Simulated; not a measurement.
The system is Y2CF2 (model structure), space group R-3m.

```xyz
5
Lattice="1.7871 1.0318 8.1738 -1.7871 1.0318 8.1738 0.0000 -2.0636 8.1738" Properties=species:S:1:pos:R:3 pbc="T T T"
Y     0.0000    0.0000   21.8063
Y     0.0000    0.0000    2.7150
F     0.0000    0.0000    6.6307
F     0.0000    0.0000   17.8906
C     0.0000    0.0000   12.2607
```

Computed with an electronic-structure code: DFT, PBE, plane-wave PAW, default files, scalar-relativistic, independent-particle optical response without local fields. Settings: response mesh 8×8×8, line width 0.2 eV, cutoff 420 eV, fixed occupations, geometry relaxed. Excitons and phonon-assisted transitions are missing, and so are local fields; PBE gaps are as a rule too small, which pulls the onset down and ε∞ up.

Predict the Im ε against photon energy.

Light drives vertical transitions, so the absorption sets in only above the least direct gap, 1.29 eV, apart from the broadening. Distinct peaks of the Im ε (E ∥ x or y) stand at 1.50 and 6.40 eV; the one at 1.5 eV is strongest. It passes 3 % of its top at 1.05 eV.

The Im ε by photon energy; read off at these points:

| photon energy (eV) | E ∥ x or y | E ∥ z |
| --- | --- | --- |
| 0.750 | 5.6e-4 | 0 |
| 1.000 | 0.194 | 0 |
| 1.250 | 4.13 | 4.6e-4 |
| 1.500 | 9.25 | 0.0505 |
| 1.750 | 7.61 | 0.604 |
| 2.000 | 5.97 | 1.15 |
| 2.250 | 4.93 | 1.24 |
| 2.500 | 4.89 | 1.42 |
| 2.750 | 4.39 | 2.61 |
| 3.000 | 3.59 | 4.05 |
| 3.250 | 3.50 | 4.84 |
| 3.500 | 2.22 | 4.22 |
| 3.750 | 1.80 | 3.50 |
| 4.000 | 1.69 | 4.75 |
| 4.050 | 1.71 | 4.89 |
| 4.250 | 2.03 | 4.22 |
| 4.500 | 2.54 | 3.69 |
| 4.750 | 2.23 | 3.48 |
| 5.000 | 1.99 | 2.72 |
| 5.250 | 2.51 | 2.83 |
| 5.500 | 3.15 | 4.00 |
| 5.750 | 3.95 | 3.88 |
| 6.000 | 5.01 | 3.57 |
| 6.250 | 5.75 | 4.15 |
| 6.400 | 6.14 | 4.90 |
| 6.500 | 5.90 | 5.25 |
| 6.550 | 5.60 | 5.30 |
| 6.750 | 4.34 | 4.72 |
| 7.000 | 3.40 | 4.25 |
| 7.250 | 2.50 | 3.77 |
| 7.500 | 2.92 | 2.45 |
| 7.750 | 3.79 | 1.66 |
| 8.000 | 3.96 | 1.63 |
| 8.250 | 3.79 | 3.04 |

Cost of the run (SCF and optical response, PBE, Y2CF2, 5 atoms, k-mesh 7×7×7, cutoff 420 eV, dense mesh 8×8×8): 76 s of wall time on 2 threads of Arm Neoverse V1, shared host.

[Logs are printed without paths, hosts, clocks, repeated set-up lines and the standing remarks that a program may print on its own settings, such as how far it seeks lower states.]

[Hosts, paths, dates, database ids (printed as entryN), source tags and the programs' standing remarks are cut or masked in the printed files.]
